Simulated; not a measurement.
# The (100) face of rock-salt PbS (4-atom slab): surface electronic structure, part 2 of 2

Wanted: the bands by layer, the work function or ionisation potential, and valence spectra of the (100) face of rock-salt PbS (4-atom slab). Spin–orbit coupling is left out of the bands unless a step names it.

DFT, PBEsol, plane-wave PAW, scalar-relativistic; PAW set soft_1.

So far, gap on the k-mesh (eV): step 2 (relaxation) 1.74.

### 3. Layer-resolved bands, DOS and potential (continued)

A(k,E), middle over k along the path and E. Zero: valence-band maximum.

Ten even steps from '_' (0.00 eV⁻¹) to '@' (0.71 eV⁻¹), each cell a mean:
```
::--==--==##%%@@@@++::________------::--====**%%%%@@==::____
**==**==--::==::--**==--____----++##++==::--====::--**==::__
..--::--__::..____--==--======++++::----==::::..__..--==--==
__..::::--::..____..--++****++--..::==++==--::______..--++**
____..::==--________====--::..----::..::::++--______..====--
______::::::::----::------==++::________--::::::----::------
______________________::::::..__________________________::::
____________________________________________________________
________________________....____________________________....
______..----::----::..::++**==__________..--::::----::..--**
____..::--==--::::--++++--::--::::..__..::====--::::==++++--
======**++--::::::----==****==++========**++::::..::----==**
######==..----::::..++%%%%@@@@****##%%@@==::==::::::::**%%%%
..::--++--..----==##++++++==##****------**::..==--==##++++==
::::==--==****##**++++::____..----++--==--**%%**##**++++::__
....::..--====++==--__________::....====--::::==++==::______
::==----..______________________--==::______________________
##==..______________________________________________________
____________________________________________________________
____________..::::____________________________..::..________
__________....____::________________________....__....______
--..__..::____..____..____________________....__..____..____
```
Columns: k along the path (Å⁻¹) from 0 to 4.23 (not evenly spaced); rows upwards: E (eV) from -6.90 to 4.90.

Peaks of A(k,E) at the labelled points: for each region the eleven nearest the zero at most, each over 6 % of that point's highest, and the highest may be left out; weight and spread sum the levels within three half widths or 0.3 eV, so near peaks share levels. Peaks of the spectral function, the first 40 of 93 rows:

```tsv
point	weight on	E (eV)	A (1/eV)	weight near the peak	rms spread of levels (eV)
(½,0)	total	-4.46	4.308	2	0
(½,0)	total	-3	4.348	2	0
(½,0)	total	-1.58	4.312	2	0
(½,0)	total	4.1	4.406	2	0
(½,0)	top	-4.46	1.724	0.799	0
(½,0)	top	-3	2.038	0.942	0
(½,0)	top	-1.58	1.608	0.743	0
(½,0)	top	4.1	1.817	0.825	0
(½,0)	middle	-4.46	0.956	0.447	0
(½,0)	middle	-3	0.341	0.149	0
(½,0)	middle	-1.58	1.18	0.552	0
(½,0)	middle	4.1	0.864	0.393	0
Γ	total	-5.62	2.171	1	0
Γ	total	-3.32	2.433	1	0
Γ	total	-2.72	4.461	2	0
Γ	total	-1.6	4.364	2	0
Γ	total	-0.4	2.235	1	0
Γ	total	1.98	2.179	1	0
Γ	total	3.98	2.427	1	0
Γ	total	4.64	3.316	3	0.153
Γ	total	4.94	5.252	5	0.256
Γ	top	-5.62	0.955	0.441	0
Γ	top	-3.32	0.906	0.366	0
Γ	top	-2.72	1.835	0.824	0
Γ	top	-1.6	2.025	0.932	0
Γ	top	-0.4	0.888	0.396	0
Γ	top	1.98	0.903	0.417	0
Γ	top	3.98	0.777	0.323	0
Γ	top	4.62	1.009	0.686	0.163
Γ	top	4.96	1.134	1.505	0.281
Γ	middle	-5.62	0.297	0.135	0
Γ	middle	-3.32	0.662	0.285	0
Γ	middle	-2.72	0.886	0.396	0
Γ	middle	-1.6	0.389	0.17	0
Γ	middle	-0.4	0.507	0.232	0
Γ	middle	1.98	0.361	0.166	0
Γ	middle	4	0.155	0.045	0
Γ	middle	4.62	0.786	0.428	0.133
Γ	middle	4.9	0.483	0.832	0.316
(0,½)	total	-1.98	4.43	2	0
```

The DOS has structure finer than the step of the table below, so its rows give means over 1 eV, whole bins alone (the curve runs from -18.2 to 4.72 eV). Peaks (eV: height): total -16.2: 77.0; S 3p -2.2: 2.70, -1.6: 4.93, -0.5: 4.27, 4.1: 1.13; Pb 6s -7.8: 2.78, -6.4: 0.602, -0.5: 0.742; S 3s -11.4: 5.51; Pb 6p 2.1: 3.25, 2.9: 2.89, 3.8: 2.90, 4.1: 3.27.

DOS against E, zero at the valence-band maximum; means over each step; values in states/eV/cell:

```tsv
E (eV)	total	S 3p	Pb 6s	S 3s	Pb 6p	Pb 5d
-17	0.0717	2.8e-4	2.8e-5	0.00177	2.0e-4	0.0694
-16	19.9	0.0504	0.00212	0.0727	0.0138	19.8
-15	0	0	0	0	0	0
-14	0	0	0	0	0	0
-13	0.519	0.00806	0.117	0.321	0.0714	0.00128
-12	1.70	0.0218	0.160	1.20	0.292	0.0286
-11	1.78	0.00432	0.0503	1.45	0.211	0.0552
-10	0	0	0	0	0	0
-9	0	0	0	0	0	0
-8	1.76	0.348	1.33	0.0540	0.0166	0.00267
-7	1.83	0.291	1.29	0.226	0.0185	0.00282
-6	0.409	0.0529	0.245	0.109	0.00126	2.1e-4
-5	0.0209	0.0102	0.00175	9.1e-4	0.00780	0
-4	0.843	0.482	0.0183	0.00426	0.326	0.00242
-3	2.66	1.71	0.0713	0.0183	0.824	0.00915
-2	4.09	3.02	0.122	0.0415	0.853	0.0163
-1	3.08	2.35	0.252	0.0264	0.402	0.0118
0	1.31	0.966	0.184	0.0139	0.121	0.00431
1	0.0160	1.2e-4	8.7e-5	0.00299	0.0121	0
2	2.05	0.148	0.0415	0.215	1.56	7.4e-4
3	2.75	0.383	0.0236	0.120	2.06	0.00209
4	3.68	0.770	0.0431	0.0642	2.29	0.00283
```

Sums over each group's atoms; a table of it gives point samples, which can step over narrow peaks. DOS of the group against E, zero at the valence-band maximum; 7 of 10 lines; values in states/eV:

```tsv
E (eV)	layer 1: S 3p	layer 2: S 3p	layer 1: Pb 6s	layer 2: Pb 6s	layer 1: S 3s	layer 2: S 3s	layer 1: Pb 6p
-18	0	0	0	0	0	0	0
-16	0.0279	0.0279	9.5e-4	9.5e-4	0.0176	0.0176	0.00585
-14	0	0	0	0	0	0	0
-12	0.0113	0.0113	0.0771	0.0771	0.489	0.489	0.132
-10	0	0	0	0	0	0	0
-8	0.217	0.217	0.761	0.761	0.0196	0.0196	0.00724
-6	0.0204	0.0204	0.110	0.110	0.0523	0.0523	4.5e-4
-4	0.243	0.243	0.00551	0.00551	0.00139	0.00139	0.169
-2	1.11	1.11	0.0520	0.0520	0.0180	0.0180	0.337
0	0.141	0.141	0.0336	0.0336	0.00145	0.00145	0.0151
2	0.0881	0.0881	0.0238	0.0238	0.150	0.150	1.11
4	0.474	0.474	0.0264	0.0264	0.0392	0.0392	1.43
```

Simulated valence spectra by photon energy, shown to 13 eV, since a deeper line would dwarf them at some energies; the 100 % can be that line's tail at the edge; this run's widths, added to any smearing of the DOS itself: Gaussian 0.45 eV, Lorentzian 0.1 eV. Table of intensity by binding energy, zero at the valence-band maximum; values in % of the maximum within 13 eV:

```tsv
binding energy (eV)	21.2 eV	40.8 eV	1486.7 eV	5414.7 eV	9251.7 eV
-1	0.755	0.522	0.378	0.404	0.413
0	16.5	6.12	6.44	6.88	7.95
1	49.4	19.0	16.9	15.8	17.4
2	75.2	32.2	24.0	22.1	23.2
3	58.0	27.8	18.8	21.0	22.7
4	17.9	9.51	5.94	7.40	8.05
5	1.10	1.13	0.861	1.16	1.25
6	2.52	3.66	7.17	11.3	13.5
7	13.2	9.64	28.9	52.8	66.7
8	14.6	5.35	23.4	47.6	62.3
9	0.331	1.63	1.23	1.74	1.81
10	0.140	2.47	1.61	1.85	1.63
11	-	34.5	33.6	33.5	29.2
12	-	40.5	41.1	44.1	40.9
```

Maxima picked by a test of local sharpness, so broad peaks and shoulders can be missing; peaks within 0.45 eV of a curve's cut are left out. Valence peaks, by row:

```tsv
photon energy (eV)	binding energy (eV)	height (% of the maximum within 13 eV)	main shell	its share (%)
21.2	7.654	22.31	S 3p	54.12
21.2	2.454	73.46	S 3p	73.41
21.2	1.604	100	S 3p	82.17
21.2	0.5042	64.6	S 3p	85.44
40.8	16.15	6264	Pb 5d	99.95
40.8	11.4	100	S 3s	68.29
40.8	7.254	10.38	S 3s	55.9
40.8	2.604	33.58	Pb 6p	49.74
40.8	1.604	40.25	S 3p	52.01
40.8	0.5042	23.66	S 3p	59.46
1487	16.15	2627	Pb 5d	99.86
1487	11.4	100	S 3s	84.9
1487	7.554	38.53	Pb 6s	77
1487	1.604	31.88	S 3p	63.13
1487	0.5042	24.46	S 3p	55.29
5415	16.15	3017	Pb 5d	99.89
5415	11.4	100	S 3s	76.77
5415	7.604	76.96	Pb 6s	91.99
5415	2.754	23.75	Pb 6p	70.14
5415	1.604	27.64	Pb 6p	49.51
5415	0.5042	25.51	Pb 6s	56.58
9252	16.15	2186	Pb 5d	99.86
9252	11.4	87.9	S 3s	74.24
9252	7.604	100	Pb 6s	94.93
9252	2.754	25.37	Pb 6p	75.88
9252	1.604	29	Pb 6p	54.55
9252	0.5042	29.36	Pb 6s	65.93
```

From the valence-band maximum. Table of planar mean, electrostatic potential by z:

z (Å), planar mean, electrostatic potential (eV) and a bar from the least value:
```
      0.0        4.5 ##############################
      0.5        4.5 ##############################
      1.0        4.5 ##############################
      1.5        4.5 ##############################
      2.0        4.5 ##############################
      2.5        4.5 ##############################
      3.0        4.5 ##############################
      3.5        4.5 ##############################
      4.0        4.5 ##############################
      4.5        4.5 ##############################
      5.0        4.5 ##############################
      5.5        4.5 ##############################
      6.0        4.4 ##############################
      6.5        4.0 #############################
      7.0        2.4 ##########################
      7.5       -4.4 ############
      8.0      -10.7 
      8.5       -9.4 ###
      9.0       -0.8 ####################
      9.5        2.6 ##########################
     10.0       -1.4 ##################
     10.5       -9.8 ##
     11.0      -10.4 
     11.5       -3.8 ##############
     12.0        2.6 ##########################
     12.5        4.1 #############################
     13.0        4.4 ##############################
     13.5        4.5 ##############################
     14.0        4.5 ##############################
     14.5        4.5 ##############################
     15.0        4.5 ##############################
     15.5        4.5 ##############################
     16.0        4.5 ##############################
     16.5        4.5 ##############################
     17.0        4.5 ##############################
     17.5        4.5 ##############################
     18.0        4.5 ##############################
     18.5        4.5 ##############################
```

The intensity has structure finer than the step of the table below, so its rows give means over 0.5 eV, whole bins alone (the curve runs from -18.2 to 1.42 eV). Peaks (eV: height): S K-beta -1.58: 100.0; S K-beta, E along x -1.58: 90.3; S K-beta, E along y -1.58: 90.3; S K-beta, E along z -1.58: 119; S L2,3 -11.38: 98.1.

Shapes are the site's partial DOS without matrix elements, which overweights lines from ligand s bands. Table of intensity by emission energy less the core level's binding energy, zero at the valence-band maximum; means over each step; values in % of the unpolarised maximum:

```tsv
emission energy less the core level's binding energy (eV)	S K-beta	S K-beta, E along x	S K-beta, E along y	S K-beta, E along z	S L2,3
-17.5	0.242	0.231	0.231	0.266	0.0310
-17.0	0.425	0.392	0.392	0.492	0.0680
-16.5	1.20	1.08	1.08	1.44	2.04
-16.0	1.40	1.30	1.30	1.60	1.46
-15.5	0.537	0.510	0.510	0.589	0.0796
-15.0	0.334	0.323	0.323	0.356	0.0738
-14.5	0.302	0.295	0.295	0.317	0.0977
-14.0	0.317	0.310	0.310	0.333	0.155
-13.5	0.380	0.364	0.364	0.412	0.396
-13.0	0.585	0.540	0.540	0.676	7.36
-12.5	0.877	0.840	0.840	0.951	17.5
-12.0	0.974	0.957	0.957	1.01	25.6
-11.5	0.878	0.827	0.827	0.980	68.4
-11.0	0.705	0.668	0.668	0.779	21.0
-10.5	0.703	0.692	0.692	0.725	0.718
-10.0	0.841	0.835	0.835	0.852	0.277
-9.5	1.12	1.11	1.11	1.13	0.160
-9.0	1.73	1.73	1.73	1.74	0.117
-8.5	3.78	3.80	3.80	3.74	0.129
-8.0	10.5	10.5	10.5	10.5	1.13
-7.5	13.6	13.0	13.0	14.7	4.48
-7.0	10.0	9.44	9.44	11.2	6.26
-6.5	6.06	5.90	5.90	6.39	3.53
-6.0	4.34	4.23	4.23	4.58	2.50
-5.5	3.96	4.08	4.08	3.73	0.747
-5.0	5.40	6.14	6.14	3.93	0.0588
-4.5	11.1	13.9	13.9	5.59	0.0475
-4.0	20.0	24.9	24.9	10.2	0.111
-3.5	32.3	35.5	35.5	26.0	0.258
-3.0	55.2	54.5	54.5	56.7	0.520
-2.5	73.3	70.8	70.8	78.4	0.616
-2.0	85.3	79.1	79.1	97.6	0.958
-1.5	95.4	87.3	87.3	112	0.937
-1.0	70.3	70.9	70.9	69.2	0.453
-0.5	62.3	64.7	64.7	57.4	1.01
0.0	30.7	33.2	33.2	25.6	0.184
0.5	10.8	11.6	11.6	9.39	0.0160
1.0	5.45	5.65	5.65	5.06	0.00987
```

Sums over each group's atoms; left-over states aren't shared out by site. Site centres, by row:

```tsv
group	element	shell	occupied states	centre of occupied part (eV)	centre up to the window's top (eV)
layer 1	Pb	6s	1.922	-6.74	-6.44
layer 1	Pb	6p	1.579	-4.175	0.8958
layer 1	Pb	5d	9.996	-16.12	-16.12
layer 1	S	3s	1.77	-10.98	-9.564
layer 1	S	3p	4.66	-2.35	-1.476
layer 2	Pb	6s	1.922	-6.74	-6.44
layer 2	Pb	6p	1.579	-4.175	0.8958
layer 2	Pb	5d	9.996	-16.12	-16.12
layer 2	S	3s	1.77	-10.98	-9.564
layer 2	S	3p	4.66	-2.35	-1.476
```

Shapes are the site's partial DOS without matrix elements, which overweights lines from ligand s bands. Emission peaks, by row:

```tsv
line	energy (eV)	height (%)
S K-beta	-7.654	14.3
S K-beta	-1.604	100
S K-beta	-0.5542	66.72
S K-beta, E along x	-7.654	13.91
S K-beta, E along x	-1.554	90.45
S K-beta, E along x	-0.5542	68.75
S K-beta, E along y	-7.654	13.91
S K-beta, E along y	-1.554	90.45
S K-beta, E along y	-0.5542	68.75
S K-beta, E along z	-7.554	15.2
S K-beta, E along z	-1.604	119.6
S K-beta, E along z	-0.5542	62.65
S L2,3	-11.35	100
S L2,3	-6.954	7.592
```

Broadened DOS, unweighted empty DOS against E, zero at the valence-band maximum; read off at these points:

```tsv
E (eV)	broadened DOS, unweighted empty DOS (states/eV/cell)
-0.93	0
-0.83	0
-0.63	0
-0.53	0
-0.33	0
-0.23	0
-0.13	0
-0.03	0
0.07	0
0.17	0
0.27	0
0.47	0
0.57	7.7e-6
0.77	2.5e-4
0.87	0.00109
0.97	0.00397
1.17	0.0315
1.27	0.0707
1.37	0.141
1.57	0.446
1.67	0.742
1.87	1.72
1.97	2.30
2.07	2.76
2.17	2.96
2.27	2.88
2.37	2.60
2.47	2.32
2.67	2.30
2.77	2.55
2.97	2.96
3.07	3.03
3.17	3.05
3.37	3.06
3.47	3.08
3.57	3.17
3.77	3.60
3.87	3.85
4.07	4.08
4.17	4.01
```

Recipe: projected DOS times atomic cross section and asymmetry factor (linear light, 0° from the polarisation), occupied states only, Fermi edge at 300 K, a Lorentzian width of 0.1 eV growing by 0 eV per eV of binding energy, and a resolution of 0.45 eV. Each atom is damped by exp[−depth/(λ cos θ)], θ = 30° from the normal, λ from the universal curve. Curves are cut 10 eV under the photon energy, above any shell that the free atom's threshold puts out of reach, or at the lower edge of the window: 10.3 eV at 21.2 eV, 18.2 eV at 40.8 eV, 18.2 eV at 1486.7 eV, 18.2 eV at 5414.7 eV and 18.2 eV at 9251.7 eV. Matrix elements of the solid and inelastic losses aren't modelled, nor non-dipole terms, which matter above 3 keV.

How the area divides among the shells (%):

```tsv
shell	21.2 eV	40.8 eV	1486.7 eV	5414.7 eV	9251.7 eV
Pb 6s	5.7	0.0	2.8	5.7	9.8
Pb 6p	19.5	1.3	1.2	2.4	3.5
Pb 5d	0.0	95.5	87.9	87.2	81.7
S 3s	0.0	2.0	5.5	4.3	4.7
S 3p	74.9	1.2	2.6	0.5	0.3
```

Cross sections used, in Mb an electron:

```tsv
shell	21.2 eV	40.8 eV	1486.7 eV	5414.7 eV	9251.7 eV
Pb 6s	0.31	0.029	4.9e-4	5.5e-5	2.0e-5
Pb 6p	0.99	0.16	2.8e-4	3.0e-5	9.6e-6
Pb 5d	-	4.5	0.0037	2.0e-4	4.3e-5
S 3s	-	0.21	9.8e-4	4.3e-5	1.0e-5
S 3p	1.1	0.14	2.5e-4	3.5e-6	5.0e-7
```

Regions along c: top from 10.1 to 14.9 Å, middle from 8.7 to 10.1 Å. The middle region lies between layers and holds no atom.

States with weight above 0.08 nearest the zero at (½,0) of the zone, within the window kept, -7.2 to 5.0 eV (levels that the program groups as degenerate share a row):

```tsv
E (eV)	weight, total	weight, top	weight, middle
-6.96	2.00	0.85	0.34
-4.46	2.00	0.80	0.45
-3.00	2.00	0.94	0.15
-1.59	2.00	0.74	0.55
4.09	2.00	0.82	0.39
```

States with weight above 0.08 nearest the zero at Γ of the zone, within the window kept, -7.2 to 5.0 eV (levels that the program groups as degenerate share a row):

```tsv
E (eV)	weight, total	weight, top	weight, middle
-5.62	1.00	0.44	0.14
-3.32	1.00	0.37	0.28
-2.73	2.00	0.82	0.40
-1.59	2.00	0.93	0.17
-0.41	1.00	0.40	0.23
1.97	1.00	0.42	0.17
3.97	1.00	0.32	0.04
4.61	1.00	0.35	0.33
4.90	1.00	0.15	0.07
4.96	1.00	0.19	0.03
```

States with weight above 0.08 nearest the zero at (0,½) of the zone, within the window kept, -7.2 to 5.0 eV (levels that the program groups as degenerate share a row):

```tsv
E (eV)	weight, total	weight, top	weight, middle
-1.99	2.00	0.72	0.59
-1.22	2.00	0.86	0.32
-0.24	2.00	0.82	0.40
1.79	2.00	0.89	0.26
2.84	2.00	0.87	0.30
3.38	2.00	0.86	0.31
```

States with weight above 0.08 nearest the zero at (½,½) of the zone, within the window kept, -7.2 to 5.0 eV (levels that the program groups as degenerate share a row):

```tsv
E (eV)	weight, total	weight, top	weight, middle
-1.99	2.00	0.72	0.59
-1.22	2.00	0.86	0.32
-0.24	2.00	0.82	0.40
1.79	2.00	0.89	0.26
2.84	2.00	0.87	0.30
3.38	2.00	0.86	0.31
```

The largest force component on a free atom is 0.025 eV/Å, so the atoms are at rest for these settings too.

### 4. Outcome

```json
{
  "ionisation potential": "4.50 eV",
  "electron affinity (Kohn–Sham)": "2.94 eV"
}
```

**Reading.** The valence top of the (100) face of rock-salt PbS (4-atom slab) lies 4.50 eV below the vacuum and the lowest empty level 2.94 eV. The gap on the path is direct at a point between Γ and (0,½). At 21.2 eV the valence spectrum has its highest listed peaks within 9.85 eV at 0.5 eV (S 3p), 1.6 eV (S 3p) and 2.5 eV (S 3p). At 1486.7 eV the valence spectrum has its highest listed peaks within 13 eV at 1.6 eV (S 3p), 7.6 eV (Pb 6s) and 11.4 eV (S 3s), and the deeper Pb 5d line at 16.2 eV is higher still (without the spin–orbit splitting that a measurement shows). The shell named is the one with most of the intensity, cross sections included, not always the one with most states there. Where the k-mesh misses a band edge that the path finds, ionisation potential and affinity are moved to the path's edges (step: bands). Semilocal functionals put filled localised shells such as Pb 5d too near the top of the filled states. Spin–orbit coupling is left out, which matters for the heavy atoms here. The slab's own atoms span 2.8 Å, so bulk bands appear as a few quantum-well levels, and states of the two faces can mix. The affinity uses the Kohn–Sham gap, which is too small, so the true affinity is lower and the true ionisation potential usually higher.

Measured cost of the runs behind these results (PBEsol, PbS, 4 atoms, cutoff 420 eV), all on 4 threads of AMD EPYC 7B13 (Zen 3), shared host:

| run | k-mesh | wall time |
| --- | --- | --- |
| relaxation of atoms | 8×8×1 | 8 s |
| SCF, states at listed k-points and DOS | 10×10×1 | 5.5 s |

[Logs are printed without paths, hosts, clocks, repeated set-up lines and the standing remarks that a program may print on its own settings, such as how far it seeks lower states.]

[Hosts, paths, dates, database ids (printed as entryN), source tags and the programs' standing remarks are cut or masked in the printed files.]

[Maps of the electrostatic potential energy from the program leave out the sawtooth potential of an applied field or a dipole correction, so their vacuum need not be flat; work functions include it.]
